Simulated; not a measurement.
# AlN (P6_3mc): V_N-Pt_Al, q = +1, part 2 of 2

Wanted: the geometry of V_N-Pt_Al at charge +1 in AlN (P6_3mc), and the states that it brings. We take a cell of 72 host atoms with 1 site emptied and Pt put on another atom's site.

Plane-wave PAW DFT, r2SCAN; relaxation and single points of a defect supercell at fixed charge in a uniform background.

So far: The starting structure; Geometry, r2SCAN.

### 2. Geometry, r2SCAN (continued)

Level of this step: plane-wave PAW DFT, r2SCAN; relaxation of all atoms of a defect supercell at fixed charge in a uniform background; PAW set soft_1.

The steps of the relaxation:

```csv
step,energy less that of the first step (eV),largest force component (eV/Å)
1,0.0000,3.7482
2,-2.1850,2.1839
3,-3.2001,1.1025
4,-3.4499,0.2832
5,-3.4637,0.3644
6,-3.4892,0.2204
7,-3.4962,0.3511
8,-3.5105,0.0909
9,-3.5116,0.0439
10,-3.5122,0.0056
```

The atoms that moved most (Å, from the sites as typed, ahead of the random displacement, the mean shift of all atoms taken out):

```csv
atom,dx,dy,dz,length
Pt57,-0.445,-0.260,-0.149,0.536
Al33,0.054,0.033,-0.132,0.146
Al26,0.050,-0.077,0.059,0.109
Al34,-0.040,0.082,0.054,0.106
N66,-0.025,0.064,-0.045,0.082
N63,-0.017,-0.019,0.067,0.072
N59,0.048,0.027,-0.043,0.070
N58,0.037,-0.042,-0.035,0.066
```

The largest force component ends at 0.0056 eV/Å, within the tolerance of 0.02 eV/Å. The energy fell by 3.51 eV, counted from the randomly displaced start.

The atoms nearest to the centre after the run:

| atom | distance (Å) |
| --- | --- |
| Pt57 | 0.412 |
| N63 | 2.424 |
| N58 | 2.445 |
| Al34 | 2.448 |
| N66 | 2.451 |
| Al26 | 2.454 |
| Al33 | 2.471 |
| Al36 | 2.950 |
| N59 | 2.986 |

### 3. Single point

The relaxed structure is kept and the sampling changed to a 2×2×2 shifted mesh. This run also reports how far each state near the gap is spread, and the spin density at the nuclei.

The sampling is now a 2×2×2 shifted mesh.

qp1_M1.point/input.yaml reads:

```yaml
crystal:
  checkpoint: "../qp1_M1.relax.run"
  host: checkpoint
total_charge: 1
basis:
  ecutwfc: 500
  xc_grid: 2
hamiltonian:
  xc: r2scan
  pseudopotentials: { kind: paw, paw: { folder: soft_1 } }
kpoints:
  mp_grid: { grid: [2, 2, 2], shift: [0.5, 0.5, 0.5] }
magnetization:
  spin_polarized: true
  initial_magnetization: 1
  spin_locking: { lock_magnetization: hard }
scf:
  occupations: { method: fermi_dirac, width: 0.01 }
  max_iter: 60
output:
  forces: true
  eigenvalues: true
  charged_corrections:
    epsilon: [4.49, 4.49, 4.72]
    static_epsilon: [8.15, 8.15, 9.65]
    defect_position: [0.666667, 0.5, 0.47]
  eigenstates: { localisation: true }
  populations: true
  efg: {}
checkpoint:
  read: "../qp1_M1.relax.run"
  write: "../qp1_M1.point.run"
  compress: false
  write_wavefunctions: false
  write_every: 100000
```

Command:

```sh
$ dft run input.yaml --threads 4 --pin off --max-ram 15073MiB --backend cpu --events-out ev --progress --plain --runs-dir out
```

Numbers of over 12 decimals in the logs are rounded to 6 here.

Log:

```text
[...]
crystal.checkpoint: the structure is that of <dir>, a `relax` run, at its step 10: its result, under r2scan at a charge of 1 e; 71 atoms read, 0 with a starting moment; crystal.structure_sha256 for this input is
Pt: output.efg is read without spin–orbit coupling, which moves field gradients at and beside such atoms by some per cent and up to a factor of two; PAW files take it under magnetization.noncollinear and magnetization.spin_orbit
[...]
Crystal: 71 atoms, lattice volume = 748.907 Å³
Basis set: ecut = 500 eV, 18913 PW (Γ), exchange–correlation on 144×144×150 points (8 copies of the dense FFT grid, shifted against one another)
Bands: 220, of which v1, the nominal top of the filled ones, is band 149 counted from 1 (148 counted from 0)
Symmetry: 1 space group operations
[...]
k-points: 4 of 8 (time reversal used)
[...]
Stability of the state it starts from, as read at its close in the collinear treatment: not read, because the mixer in use, unlike msr1, does not test its closes by its own steps (another_mixer); its run was given moments
Starting moments: Σ|m| = 1 μB on 71 of 71 sites; this step starts from the density that it was given
[...]
SCF iter  10: F=-45037.822921 eV  HF=-45037.822921 eV  |F-HF|=1.40e-9  |Δ(HF+E_count)|=   4.27e-8  Δρ=1.45e-6 (↑1.31e-6 ↓1.45e-6)  dr2=3.45e-8  dr2_τ=3.37e-10  dr2_m=5.05e-10  M=1.000 μB ∫|m|=2.720 μB  ethr=3.37e-11  ⟨swp⟩=6.9  Hψ=5638  notcnv=0
SCF 1 converged in 10 iterations: F = -45037.822921 eV  dr2 = 3.45e-8
[...]
this state was not tested for a lower state beside it, because the mixer in use, unlike msr1, does not test its closes by its own steps (another_mixer; see scf.mixing.algorithm and scf.lower_state_search)
SCF converged after 10 iterations
Magnetization: 1.0000 μB (149.0000 up, 148.0000 down)
Absolute magnetization: 2.7599 μB (∫|ρ↑−ρ↓|, with the PAW one-centre terms)
[...]
Per-site moments (μB) at R_I (Å): [(-2.1817740465151984e-5, 0.775497), (-7.773789782777177e-5, 0.778840), (0.016370, 0.773098), [... 68 left out ...]
Free energy (F): -45037.822921 eV
[...]
Internal energy: -45037.822921 eV  (E = F + TS)
E sigma→0 (E₀):  -45037.822921 eV
Fermi energy:    8.165457 (↑ 8.221944, ↓ 8.165457) eV
[...]
--- Forces (eV/Å), atoms counted from 1 ---
  atom   1  Al     0.03690290    -0.00567155     0.00204429
  atom   2  Al    -0.00156970     0.00951070    -0.03130483
  [... 23 atoms left out ...]
  atom  26  Al    -0.04128028     0.03127261    -0.05761240
  [... 6 atoms left out ...]
  atom  33  Al     0.00908323    -0.05135434     0.01979439
  atom  34  Al    -0.00881600    -0.02167414    -0.04450306
  [... 1 atom left out ...]
  atom  36  Al     0.00098735    -0.01633624    -0.02811667
  [... 2 atoms left out ...]
  atom  39  N     -0.03311353     0.02142539     0.03238811
  [... 17 atoms left out ...]
  atom  57  Pt    -0.01782442     0.01910011    -0.00902387
  atom  58  N      0.05160302    -0.02708746     0.01540925
  atom  59  N     -0.03831245     0.01763842     0.00935625
  [... 3 atoms left out ...]
  atom  63  N     -0.03430812     0.06938449    -0.01804552
  [... 2 atoms left out ...]
  atom  66  N      0.08932757    -0.03040050     0.10385922
  [... 5 atoms left out ...]
  max |Σ_I F_I| component: 1.86e-2 eV/Å
--- PAW observables at the nuclei: V_zz in 10²¹ V/m², potentials from the cell's mean, atoms counted from 1 ---
  [... 50 lines on atoms farther from the defect left out ...]
  atom  26  Al V_zz =    +4.867411   η = 0.1493   by run symmetry: allowed
            electrostatic potential = -1230.460759 V   contact ρ = 10108.987653 e/Å³   contact ρ_s (e/Å³): all electrons +0.230098, valence +0.199474
  [... 12 lines on atoms farther from the defect left out ...]
  atom  33  Al V_zz =    +5.478428   η = 0.0909   by run symmetry: allowed
[...]
atom  34  Al V_zz =    +4.796258   η = 0.1453   by run symmetry: allowed
[...]
atom  36  Al V_zz =    +0.661739   η = 0.4979   by run symmetry: allowed
[...]
atom  39  N  V_zz =    +0.743043   η = 0.5717   by run symmetry: allowed
[...]
atom  57  Pt V_zz =    -9.941398   η = 0.0642   by run symmetry: allowed
[...]
atom  58  N  V_zz =    +6.612194   η = 0.0093   by run symmetry: allowed
[...]
atom  59  N  V_zz =    +1.098593   η = 0.0288   by run symmetry: allowed
[...]
atom  63  N  V_zz =    +6.299203   η = 0.0039   by run symmetry: allowed
[...]
atom  66  N  V_zz =    +6.633546   η = 0.0062   by run symmetry: allowed
[...]
F Makov-Payne    = n/a  (the rows are of the electrons' constant alone; dft place-levels tells what screens the charge)
[...]
--- Band table (eV; the first three rows and the last of 8) ---
[...]
[... further k-points left out ...]
--- Löwdin populations: 71 sites ---
  site symbol       q [e]    m [muB]
     0     Al      1.8552    -0.0004
     1     Al      1.8572    -0.0023
  [... 23 atoms left out ...]
    25     Al      2.0348     0.1131
  [... 6 atoms left out ...]
    32     Al      2.0375    -0.1256
    33     Al      2.0387     0.1175
  [... 1 atom left out ...]
    35     Al      1.8939     0.0045
  [... 2 atoms left out ...]
    38      N      6.0512     0.0600
  [... 17 atoms left out ...]
    56     Pt     17.2185     0.2482
    57      N      5.9311     0.3464
    58      N      6.0478    -0.0972
  [... 3 atoms left out ...]
    62      N      5.9364    -0.2276
  [... 2 atoms left out ...]
    65      N      5.9329     0.3539
  [... 5 atoms left out ...]
  spilling = 0.008244 (of n_electrons = 297.000000)
```

The job ended after 2.7 min (4 threads of Arm Neoverse V2, shared host; peak memory 4.6 GiB; 11 min of CPU time).

Reading the cycles: dr2 is the Hartree energy of the density residual (eV), the measure of convergence; HF is the Harris–Foulkes estimate of the energy, which meets the free energy F at convergence.

Under r2SCAN at a 2×2×2 shifted mesh the largest force component on this structure is 0.10 eV/Å, so it isn't at rest in these settings.

States next to the filling edge at the first k-point, on the run's own zero (eigenstates.tsv). The participation number counts the atoms that a state is spread over, of 71; bands count from 0.

```
spin  band  energy (eV)  occupation  participation  largest share on  share
down   142        6.702        1.00           40.1               N31   0.05
down   143        6.747        1.00           31.4              Pt57   0.10
down   144        6.761        1.00           37.2              Pt57   0.07
down   145        6.912        1.00           13.0              Pt57   0.21
down   146        6.939        1.00           16.6              Pt57   0.18
down   147        7.923        1.00            6.7              Pt57   0.30
down   148        8.532        0.00            5.8              Pt57   0.34
down   149        8.662        0.00            5.6              Pt57   0.34
down   150       12.362        0.00           14.6              Al26   0.15
down   151       12.618        0.00           18.0              Al33   0.15
down   152       12.863        0.00           18.2              Pt57   0.13
  up   143        6.705        1.00           25.3              Pt57   0.14
  up   144        6.742        1.00           41.1              Pt57   0.06
  up   145        6.851        1.00           24.2              Pt57   0.13
  up   146        6.885        1.00           21.9              Pt57   0.15
  up   147        7.440        1.00            7.0              Pt57   0.28
  up   148        7.651        1.00            7.9              Pt57   0.29
  up   149        8.801        0.00            5.4              Pt57   0.36
  up   150       12.227        0.00           13.5              Al26   0.16
  up   151       12.615        0.00           17.2              Pt57   0.14
  up   152       12.662        0.00           17.6              Pt57   0.14
  up   153       13.136        0.00           65.7              Al34   0.02
```

Under r2SCAN at the first k-point of a 2×2×2 shifted mesh, the highest filled state is spin down, spread over 7 of 71 atoms, and the lowest empty one, 0.61 eV above it, is spin down, spread over 6 of 71 atoms.

Valence electrons by atom (Löwdin), nearest atoms first, with the excess over far atoms of the same element, which can also hold differences between inequivalent host sites (the log counts sites from 0):

```
atom  distance from the centre (Å)  electrons  excess
Pt57                          0.41     17.218       -
 N63                          2.42      5.936  -0.126
 N58                          2.44      5.931  -0.131
Al34                          2.45      2.039   0.183
 N66                          2.45      5.933  -0.130
Al26                          2.45      2.035   0.179
Al33                          2.47      2.038   0.182
Al36                          2.95      1.894   0.038
```

The largest moments in the atoms' spheres: N66 0.23, N58 0.22, Pt57 0.19, N63 -0.14, N59 -0.08, N39 0.05 μB.

From the caveats of place-levels on the r2SCAN run of this state at a 2×2×2 shifted mesh, each cut to its opening words:

- charge +1 (1 μB): it parts from the run at its places by a charge that spreads by about 1.6 Å along one vector (1.4 Å or more is wide), by its potential at epsilon [4.49, 4.49, [...]
- charge +1 (1 μB): flagged: stability check not made

### 4. Results

```
charge                                                                 : +1
total moment                                                           : 1.00 μB, locked in the input
energy gained in the first finished relaxation of this state as set up : 3.51 eV, from the randomly displaced start
largest displacement from the ideal sites                              : 0.54 Å
atoms nearest to the centre                                            : Pt 0.41, N 2.42, N 2.44, Al 2.45, N 2.45, Al 2.45, Al 2.47 Å
correction by place-levels, image charge and alignment (r2SCAN)        : 0.45 eV
highest filled state at the first k-point                              : spin down, spread over 7 of 71 atoms
lowest empty state at the first k-point                                : 0.61 eV above it, spin down, spread over 6 of 71 atoms
largest moment in an atom's sphere                                     : 0.23 μB on N66; 1 other comes within a tenth of that
```

In words: At charge +1 the cell relaxes by 3.51 eV from its start (a figure that depends in part on that start) in its first finished relaxation; after the last one (r2SCAN) atoms stand up to 0.54 Å from the ideal sites; at the first k-point the highest filled state is spread over 7 of 71 atoms and the lowest empty one lies 0.61 eV above it. place-levels (r2SCAN) holds charge +1 at 1 μB, and puts (+2/+1) at 0.54 eV and (+1/0) at 0.77 eV above the valence top, with a gap of 4.88 eV. The energy fell by 3.512 eV from the randomly displaced start; against the sites as typed, Pt57 ends farthest off, by 0.54 Å, once the mean shift is taken out. Against a neutral run at the same places, place-levels reads the difference in charge as wide (1.55 Å where it is widest against the cell, wide from 1.40 Å); the carrier so read can be that of either run. Limits: r2SCAN makes the gap too small and tends to spread out bound carriers; spin–orbit coupling, which can matter with heavy atoms, is left out; force components of up to 0.10 eV/Å remain in a run at the final settings.

[Logs are printed without paths, hosts, clocks, repeated set-up lines and the standing remarks that a program may print on its own settings, such as how far it seeks lower states.]

[Hosts, paths, dates, database ids (printed as entryN), source tags and the programs' standing remarks are cut or masked in the printed files.]

[A defect's name tells the site on which it was built; relaxed atoms can leave that site.]

[For some hosts the program warned that the k-mesh of the response run may be too coarse for force constants and the static dielectric constant; such warnings are not shown here.]
